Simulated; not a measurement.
# Chemical-potential window of SnSe₂O₆ against SnO₂, SeO₂ and the elements

Anyone who wants to grow SnSe₂O₆, or to calculate its defects, must know which chemical potentials of Sn, Se and O leave the compound intact. We ask how large this range is when only the parent binaries SnO₂ and SeO₂ and the elements compete, and how much of it the other computed phases remove.

## From equilibrium to a window

Let Δμ be the chemical potential of an element, measured from its elemental phase. Equilibrium with the host requires

Δμ_Sn + 2 Δμ_Se + 6 Δμ_O = ΔH

where ΔH is the formation energy per formula unit. The first approximation enters here: total energies at 0 K stand in for the free energies of the solids. No element precipitates if every Δμ ≤ 0, and no binary precipitates if

Δμ_Sn + 2 Δμ_O ≤ ΔH_A (SnO₂)

Δμ_Se + 2 Δμ_O ≤ ΔH_B (SeO₂)

Eliminating Δμ_Se at fixed Δμ_O leaves a strip for tin:

ΔH − 2 ΔH_B − 2 Δμ_O ≤ Δμ_Sn ≤ ΔH_A − 2 Δμ_O

Its width is w = −ΔH_r, where

ΔH_r = ΔH − ΔH_A − 2 ΔH_B

is the energy of the reaction SnO₂ + 2 SeO₂ → SnSe₂O₆.

As Δμ_O falls, SeO₂ is reduced to Se at Δμ_O^B = ΔH_B/2. Below this point Δμ_Se ≤ 0 is the stricter condition, and the lower edge of the strip becomes ΔH − 6 Δμ_O. It meets the SnO₂ edge at

Δμ_O^min = (ΔH − ΔH_A)/(6 − 2) = ΔH_B/2 + ΔH_r/4

The second form shows that the compound survives beyond the reduction of free SeO₂ by a quarter of its reaction energy.

For an ideal O₂ gas of pressure p,

Δμ_O = ½ k_B T ln p + const(T)

The constant drops out of differences, so the window spans −2 Δμ_O^min/(k_B T ln 10) decades of pressure.

## The numbers for SnSe₂O₆

The formation energies are computed with the r2SCAN functional. Starting structures for one or more of the runs came from the Crystallography Open Database and the Materials Project.

| quantity | symbol | value | unit | origin |
| --- | --- | --- | --- | --- |
| formation energy of SnSe₂O₆ from the elements, per formula unit | ΔH | −10.23 | eV | computed [1] |
| the same for SnO₂ | ΔH_A | −5.609 | eV | computed [1] |
| the same for SeO₂ | ΔH_B | −2.114 | eV | computed [1] |
| temperature | T | 1000 | K | chosen condition |
| potential of O at which the widths are compared (middle of the full window) | Δμ_O^mid | −0.5774 | eV | chosen condition |

[1] Computed: unnamed code, plane-wave PAW DFT, r2SCAN; relaxation of a reference phase for chemical potentials.

Constants: k_B = 8.6173×10⁻⁵ eV/K.

The reaction energy is

ΔH_r = −10.23 − (−5.609) − 2 × (−2.114) = −0.393 eV

and the strip width follows:

w = 0.393 eV

At the O-rich limit, Δμ_O = 0, tin may therefore range from −6.002 to −5.609 eV. Both edges rise by 2 eV for each eV by which Δμ_O is lowered, until SeO₂ is reduced at

Δμ_O^B = −2.114/2 = −1.057 eV

From there the strip narrows and closes at

Δμ_O^min = [−10.23 − (−5.609)]/(6 − 2) = −4.621/4 = −1.155 eV

At this point Δμ_Se = 0, and the SnO₂ edge gives

Δμ_Sn = −5.609 − 2 × (−1.155) = −3.299 eV

At 1000 K, k_B T = 8.6173×10⁻⁵ × 1000 = 0.08617 eV, and the span in oxygen pressure is

2 × 1.155/(0.08617 × ln 10) = 11.6 decades

This is a span and not a recipe for synthesis. At 1000 K the constant in the gas law is negative and about as large as the whole window, so nearly all these decades lie above one bar. SeO₂ also sublimes well below this temperature, and its vapour, which the 0 K window leaves out, favours decomposition.

## Do other phases cut the window?

All other computed compounds of these elements (lowest structure of each composition) (computed: unnamed code, plane-wave PAW DFT, r2SCAN; relaxation of a reference phase for chemical potentials):

| phase | ΔH per formula unit (eV) | ΔH per atom (eV) |
| --- | --- | --- |
| SnO₂ | −5.609 | −1.870 |
| SnO | −2.724 | −1.362 |
| SeO₂ | −2.114 | −0.7047 |
| SnSe₂ | −1.280 | −0.4266 |

Two compounds remain to be tested, SnO and SnSe₂. Everywhere in the window Δμ_Sn lies on or below the SnO₂ edge, and that edge is highest at the O-poor end.

For SnO, the sum Δμ_Sn + Δμ_O is at most ΔH_A − Δμ_O. Its largest value, again at the O-poor end, is −3.299 − 1.155 = −4.454 eV, whereas SnO needs −2.724 eV to form. For SnSe₂, Δμ_Sn + 2 Δμ_Se never exceeds −3.299 eV, whereas −1.280 eV is needed. Neither phase touches the window at any point.

| step | symbol | value | unit |
| --- | --- | --- | --- |
| reaction energy from the two binaries | ΔH_r | −0.393 | eV |
| width of the strip in the chemical potential of Sn | w | 0.393 | eV |
| potential of O at which SeO₂ is reduced to Se | Δμ_O^B | −1.057 | eV |
| O-poor end of the window | Δμ_O^min | −1.155 | eV |
| potential of Sn there | Δμ_Sn | −3.299 | eV |
| decades of O₂ pressure that the window spans | Δlog_10p | 11.6 | – |

| quantity | this estimate | held against | unit | estimate less reference |
| --- | --- | --- | --- | --- |
| O-poor end | −1.155 | −1.155 (a) | eV | 0 |
| width in the potential of Sn at the middle | 0.393 | 0.391 (b) | eV | +0.0020 |

(a) Linear programme over all phases of the table and the elements; bounded by Se, SnO₂.

(b) Linear programme over all phases of the table and the elements; bounded by SeO₂, SnO₂.

The reference is a linear programme over all the computed phases and the elements. The O-poor ends coincide, and the widths agree within the rounding of ΔH. Since both calculations use the same formation energies, the agreement confirms the choice of bounding phases and says nothing about the accuracy of the energies.

## How far to trust it

On these energies, SnSe₂O₆ is stable from the O-rich limit down to Δμ_O = −1.155 eV, in a tin strip 0.393 eV wide that closes over the last tenth of an eV. The other computed phases do not narrow this range.

The strip width is the more delicate result. Spread over the nine atoms of the formula unit, it amounts to only about 0.04 eV per atom, so an uncancelled error of that size could close it. Much of the error should cancel, because Sn and Se keep their oxidation states in the reaction. One part may not: solid SeO₂ consists of chains held together by weak forces, which r2SCAN describes incompletely. If SeO₂ is underbound by 0.02 eV per atom relative to the ternary, the true strip is about 0.1 eV narrower. The sign is argued from the structure; the size is conjecture.

The O-poor end depends on the energy of the O₂ molecule, where no such cancellation helps. An error of 0.1 eV per O atom shifts this end by 0.1 eV, or about one decade of pressure at 1000 K. The strip width is free of this error, since the reaction between the oxides involves no O₂.

A phase absent from the table could still cut the window. SnSe is absent but harmless: it would need a formation energy below −3.299 eV per formula unit, more than twice as strong as that of SnSe₂. The O-rich side is less secure, because selenium also forms higher oxides, such as Se₂O₅, that are not among the phases compared.

## A neighbouring quantity

The same equilibrium fixes the vapour pressure of SeO₂ over a mixture of SnSe₂O₆ and SnO₂. There the chemical potential of SeO₂ lies below that of its own solid by half the magnitude of the reaction energy. Measuring this pressure against that over pure solid SeO₂, at several temperatures low enough for the solid to persist, would test the strip width without involving the energy of O₂.

Measured cost of this study's runs, whether or not they are used above (cutoff 500 eV), on shared hosts:

| run | level | formula | atoms | k-mesh | hardware | wall time |
| --- | --- | --- | --- | --- | --- | --- |
| cell relaxation | r2SCAN | SnSe2 | 3 | 8×8×4 | 1 thread of Arm Neoverse N1 | 2.6 min |
| cell relaxation | r2SCAN | SeO2 | 24 | 4×4×5 | 4 threads of Arm Neoverse V2 | 2.1 min |
| cell relaxation | r2SCAN | SnO | 8 | 10×10×4 | 1 thread of Arm Neoverse V2 | 6.3 min |
| cell relaxation | r2SCAN | SnO2 | 6 | 6×6×8 | 1 thread of Arm Neoverse V2 | 38 s |
| cell relaxation | r2SCAN | SnSe2O6 | 18 | 6×3×4 | 4 threads of Intel Xeon Platinum 8488C (Sapphire Rapids) | 57 s |
| cell relaxation | r2SCAN | Sn | 2 | 10×10×10 | 1 thread of Arm Neoverse V2 | 54 s |
| cell relaxation | r2SCAN | Se | 3 | 7×7×6 | 1 thread of Arm Neoverse V2 | 2.9 min |
| relaxation of atoms | r2SCAN, spin-polarised | O | 2 | 1×1×1 | 1 thread of Arm Neoverse V2 | 7.2 min |
